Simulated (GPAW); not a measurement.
# How BeTe absorbs and reflects light, part 2 of 2

Aim: the dielectric function of BeTe, and the optical constants that follow from it. The cell comes from an older database entry, whose edges can differ from later determinations, mostly by under a per cent.

GPAW 26.7.0; DFT, RPBE, plane-wave PAW (GPAW data sets), scalar-relativistic, RPA, optical limit.

So far. Step 2 (Ground state): There is a gap, 2.00 eV on this mesh (points off the mesh can give less), so no carriers' term is needed.

The database entry behind the starting cell differs from later determinations by our own check (an axis about 1.5 % short against later determinations), so it need not match the best structure at ambient conditions.

### 4. Dielectric function, RPA

Transitions between filled and empty bands, summed over the zone, give the optical response, so mesh, band count and broadening shape it.

The induced potential is part of this response.

This step: DFT, RPBE, plane-wave PAW (GPAW data sets), scalar-relativistic, RPA, optical limit (GPAW 26.7.0).

The input, df.py:

```python
from gpaw.response.df import DielectricFunction

df = DielectricFunction('full.gpw', frequencies={'type': 'nonlinear', 'domega0': 0.03, 'omega2': 8},
                        ecut=50,
                        eta=0.1,
                        nbands=27,
                        txt='df.txt')
for direction in ['x']:
    df.get_dielectric_function(xc='RPA', direction=direction, filename=f'df_{direction}.csv')
```

Run with:

```bash
OMP_NUM_THREADS=1 python df.py
```

Log:

```text
Using integrator: PointIntegrator
NonLinearFrequencyDescriptor(from 0.000 to 48.339 eV, 461 points)
Nonperiodic BCs:  [False False False]
Using integrator: PointIntegrator
NonLinearFrequencyDescriptor(from 0.000 to 48.339 eV, 461 points)
Nonperiodic BCs:  [False False False]

Calculating chi0 body with:
    Ground state adapter containing:
    Number of spins: 1
    Number of kpoints: 4096
    Number of irreducible kpoints: 145
    Number of completely occupied states: 4
    Number of partially occupied states: 4

    Linear response parametrization:
    q_c: [0.0, 0.0, 0.0]
    Number of frequency points: 461
    Planewave cutoff: 50.0
    Number of bands: 27
    Number of planewaves: 27
    Broadening (eta): 0.1

Integrating chi0 body.

Symmetries of q_c:
    Direct symmetries (Uq -> q): 24
    Indirect symmetries (TUq -> q): 24
In total 48 allowed symmetries.

145 groups of equivalent kpoints. 96.4599609375% reduction.

Integral kind: spectral function

Calculating chi0 optical extensions with:
    Ground state adapter containing:
    Number of spins: 1
    Number of kpoints: 4096
    Number of irreducible kpoints: 145
    Number of completely occupied states: 4
    Number of partially occupied states: 4

    Linear response parametrization:
    Number of frequency points: 461
    Planewave cutoff: 50.0
    Number of bands: 27
    Number of planewaves: 27
    Broadening (eta): 0.1
Integrating chi0 head and wings.

Symmetries of q_c:
    Direct symmetries (Uq -> q): 24
    Indirect symmetries (TUq -> q): 24
In total 48 allowed symmetries.

145 groups of equivalent kpoints. 96.4599609375% reduction.

Integral kind: spectral function wings
```

It took 5.6 s on 1 thread of Arm Neoverse V2, shared host; peak memory 0.19 GiB.

Read-outs, printed or worked out from the files:

* electronic dielectric constant ε∞, mean over x, y and z (by symmetry where fewer were run): 6.923
* main peak of Im epsilon, first axis: 5.528 eV

Some rows of df_x.csv (energy; Re and Im without local fields; Re and Im with them):

```text
0.000000, 7.799908, 0.000000, 6.923530, 0.000000
0.460735, 7.850100, 0.022011, 6.965104, 0.018227
0.943989, 8.016574, 0.047702, 7.102848, 0.039436
1.451455, 8.339749, 0.081559, 7.369626, 0.067219
1.984998, 8.900643, 0.133063, 7.830739, 0.109102
2.546682, 9.881250, 0.228160, 8.631431, 0.185489
3.138794, 11.816704, 0.481357, 10.193222, 0.385354
3.763875, 16.369722, 3.766722, 13.836890, 2.917744
4.424758, 17.533500, 11.463825, 14.867320, 8.836230
5.124608, 7.276152, 28.581787, 9.439370, 22.359259
5.866977, -5.937358, 12.689726, -4.185253, 11.706464
6.655862, -7.082823, 10.071996, -4.945517, 10.192667
7.495775, -4.434309, 3.982691, -3.785414, 3.878497
8.391833, -3.199829, 3.084537, -2.580641, 3.142442
9.349861, -2.190225, 2.235697, -1.657197, 2.193071
10.376517, -1.971130, 1.553822, -1.646832, 1.682156
11.479449, -1.280048, 1.278627, -0.975517, 1.328671
12.667487, -0.973796, 0.874831, -0.764703, 0.990836
13.950874, -0.604681, 0.685923, -0.424204, 0.735022
```

The Im ε, E ∥ x has structure finer than the step of the table below, so its rows give means over 0.5 eV, whole bins alone (the curve runs from 0 to 15.0 eV). Peaks (eV: height): 5.17: 22.8, 5.51: 23.2.

Values under the direct gap are tails of Lorentzian lines. Im ε, E ∥ x against photon energy; means over each step:

| photon energy (eV) | Im ε, E ∥ x |
| --- | --- |
| 0.5 | 0.0199 |
| 1.0 | 0.0424 |
| 1.5 | 0.0709 |
| 2.0 | 0.112 |
| 2.5 | 0.180 |
| 3.0 | 0.326 |
| 3.5 | 1.14 |
| 4.0 | 4.80 |
| 4.5 | 9.78 |
| 5.0 | 18.2 |
| 5.5 | 18.8 |
| 6.0 | 10.7 |
| 6.5 | 10.1 |
| 7.0 | 6.56 |
| 7.5 | 4.14 |
| 8.0 | 4.04 |
| 8.5 | 3.17 |
| 9.0 | 2.31 |
| 9.5 | 2.19 |
| 10.0 | 1.92 |
| 10.5 | 1.63 |
| 11.0 | 1.26 |
| 11.5 | 1.29 |
| 12.0 | 0.952 |
| 12.5 | 0.949 |
| 13.0 | 0.776 |
| 13.5 | 0.665 |
| 14.0 | 0.695 |
| 14.5 | 0.548 |

The Re ε, E ∥ x by photon energy:

photon energy (eV), Re ε, E ∥ x and a bar from the least value:
```
      0.0        6.9 #################
      0.5        7.0 #################
      1.0        7.1 ##################
      1.5        7.4 ##################
      2.0        7.8 ###################
      2.5        8.5 ####################
      3.0        9.7 ######################
      3.5       12.1 #########################
      4.0       14.5 #############################
      4.5       15.0 ##############################
      5.0       13.0 ###########################
      5.5        2.2 ##########
      6.0       -3.8 #
      6.5       -2.6 ##
      7.0       -4.2 
      7.5       -3.8 #
      8.0       -2.8 ##
      8.5       -2.6 ##
      9.0       -2.3 ###
      9.5       -1.8 ####
     10.0       -1.5 ####
     10.5       -1.5 ####
     11.0       -1.2 #####
     11.5       -1.0 #####
     12.0       -1.0 #####
     12.5       -0.7 #####
     13.0       -0.8 #####
     13.5       -0.5 ######
     14.0       -0.4 ######
     14.5       -0.3 ######
```

The reflectivity at normal incidence, E ∥ x has structure finer than the step of the table below, so its rows give means over 0.25 eV, whole bins alone (the curve runs from 0 to 15.0 eV). Peaks (eV: height): 5.615: 59.9, 6.820: 59.3, 7.381: 58.9, 8.895: 54.2, 9.820: 48.0, 10.735: 49.5, 11.787: 48.3.

Table of reflectivity at normal incidence, E ∥ x by photon energy; means over each step:

photon energy (eV), reflectivity at normal incidence, E ∥ x (%) and a bar from the least value:
```
     0.25       20.2 
     0.50       20.3 
     0.75       20.5 
     1.00       20.7 
     1.25       21.0 #
     1.50       21.4 #
     1.75       21.9 #
     2.00       22.5 ##
     2.25       23.2 ##
     2.50       24.0 ###
     2.75       25.1 ####
     3.00       26.5 #####
     3.25       28.3 #######
     3.50       30.8 #########
     3.75       33.6 ###########
     4.00       35.6 ############
     4.25       37.6 ##############
     4.50       39.9 ################
     4.75       42.8 ##################
     5.00       47.2 ######################
     5.25       50.4 ########################
     5.50       54.1 ###########################
     5.75       56.8 ##############################
     6.00       51.4 #########################
     6.25       47.2 ######################
     6.50       49.7 ########################
     6.75       57.3 ##############################
     7.00       54.9 ############################
     7.25       57.3 ##############################
     7.50       55.8 #############################
     7.75       47.7 ######################
     8.00       48.1 #######################
     8.25       51.9 ##########################
     8.50       49.3 ########################
     8.75       52.2 ##########################
     9.00       52.2 ##########################
     9.25       47.2 ######################
     9.50       44.7 ####################
     9.75       47.1 ######################
    10.00       43.8 ###################
    10.25       45.9 #####################
    10.50       46.9 ######################
    10.75       48.8 #######################
    11.00       46.3 #####################
    11.25       42.7 ##################
    11.50       40.1 ################
    11.75       46.6 #####################
    12.00       46.3 #####################
    12.25       42.0 ##################
    12.50       37.9 ##############
    12.75       40.7 #################
    13.00       43.8 ###################
    13.25       41.8 #################
    13.50       38.2 ###############
    13.75       33.4 ###########
    14.00       34.4 ###########
    14.25       37.3 ##############
    14.50       35.9 #############
    14.75       32.1 ##########
```

Refractive index n and extinction k against photon energy:

| photon energy (eV) | n | k |
| --- | --- | --- |
| 0.0 | 2.63 | 0 |
| 0.5 | 2.64 | 0.00376 |
| 1.0 | 2.67 | 0.00790 |
| 1.5 | 2.72 | 0.0129 |
| 2.0 | 2.80 | 0.0197 |
| 2.5 | 2.92 | 0.0303 |
| 3.0 | 3.12 | 0.0504 |
| 3.5 | 3.49 | 0.128 |
| 4.0 | 3.86 | 0.595 |
| 4.5 | 4.05 | 1.19 |
| 5.0 | 4.19 | 2.14 |
| 5.5 | 3.53 | 3.21 |
| 6.0 | 1.88 | 2.71 |
| 6.5 | 2.02 | 2.59 |
| 7.0 | 1.28 | 2.41 |
| 7.5 | 0.904 | 2.14 |
| 8.0 | 1.10 | 2.00 |
| 8.5 | 0.892 | 1.85 |
| 9.0 | 0.676 | 1.67 |
| 9.5 | 0.752 | 1.54 |
| 10.0 | 0.685 | 1.39 |
| 10.5 | 0.591 | 1.37 |
| 11.0 | 0.508 | 1.23 |
| 11.5 | 0.582 | 1.15 |
| 12.0 | 0.426 | 1.08 |
| 12.5 | 0.500 | 0.962 |
| 13.0 | 0.403 | 0.956 |
| 13.5 | 0.404 | 0.818 |
| 14.0 | 0.451 | 0.800 |
| 14.5 | 0.384 | 0.698 |

Values under the direct gap are tails of Lorentzian lines. Table of loss function −Im 1/ε at q → 0, E ∥ x by energy loss; read off at these points:

| energy loss (eV) | loss function −Im 1/ε at q → 0, E ∥ x |
| --- | --- |
| 0.0 | 0 |
| 0.5 | 4.1e-4 |
| 1.0 | 8.3e-4 |
| 1.5 | 0.00128 |
| 2.0 | 0.00180 |
| 2.5 | 0.00242 |
| 3.0 | 0.00333 |
| 3.5 | 0.00604 |
| 4.0 | 0.0198 |
| 4.5 | 0.0302 |
| 5.0 | 0.0366 |
| 5.5 | 0.0435 |
| 6.0 | 0.0861 |
| 6.5 | 0.0899 |
| 7.0 | 0.111 |
| 7.5 | 0.133 |
| 8.0 | 0.162 |
| 8.5 | 0.187 |
| 9.0 | 0.214 |
| 9.5 | 0.268 |
| 10.0 | 0.328 |
| 10.5 | 0.324 |
| 11.0 | 0.401 |
| 11.5 | 0.482 |
| 12.0 | 0.511 |
| 12.5 | 0.696 |
| 13.0 | 0.665 |
| 13.5 | 0.955 |
| 14.0 | 1.01 |
| 14.5 | 1.33 |

From ε follow the optical constants at some laser and lamp lines:

| wavelength (nm) | n | k | R (%) | 1/α |
| --- | --- | --- | --- | --- |
| 1064 | 2.68 | 0.009 | 20.9 | 9.0 µm |
| 800 | 2.73 | 0.014 | 21.5 | 4.7 µm |
| 633 | 2.79 | 0.019 | 22.4 | 2.6 µm |
| 532 | 2.88 | 0.026 | 23.4 | 1.6 µm |
| 450 | 3.01 | 0.039 | 25.1 | 928 nm |
| 308 | 3.88 | 0.623 | 35.9 | 39 nm |
| 193 | 2.00 | 2.519 | 47.9 | 6.1 nm |

Below the direct gap, k and the depth come from the tails of the Lorentzian lines, not from transitions.

Rows near the edge hang on the gap, which this functional as a rule makes too small, and phonon-assisted absorption is left out.

### 5. Summary of results

| Quantity | Value |
| --- | --- |
| electronic dielectric constant ε∞, mean over x, y and z (by symmetry where fewer were run) (RPA) | 6.92 |
| main peak of Im epsilon, first axis | 5.53 eV |

What this shows: At this level (RPBE, RPA) BeTe has ε∞ = 6.92 and n = 2.66 at 1550 nm, and Im ε peaks at 5.5 eV. On the mesh the gap is 1.94 eV and the least direct gap 3.61 eV, so on this mesh the band edges lie at different points. Local fields change the static value along x from 7.80 to 6.92 (-11 %). Distinct maxima of Im ε, read by a parabola through the highest points, lie at 5.16 eV (23), 5.53 eV (23) and 6.57 eV (11). Excitons and phonon-assisted transitions are missing; RPBE gaps are as a rule too small, which pulls the onset down and ε∞ up. Spin-orbit coupling is left out although heavy atoms are present. The sum runs over mesh points, so small or evenly spaced maxima can still be ripples of the mesh. Besides steps told in other documents, this task had 1 run with a known fault of program or setting; those not told in a step above aren't shown.

[Machine, clock and banner lines and Python warnings are left out of the logs.]

[Logs are printed without paths, hosts, clocks, repeated set-up lines and the standing remarks that a program may print on its own settings, such as how far it seeks lower states.]

[Hosts, paths, dates, database ids (printed as entryN), source tags and the programs' standing remarks are cut or masked in the printed files.]
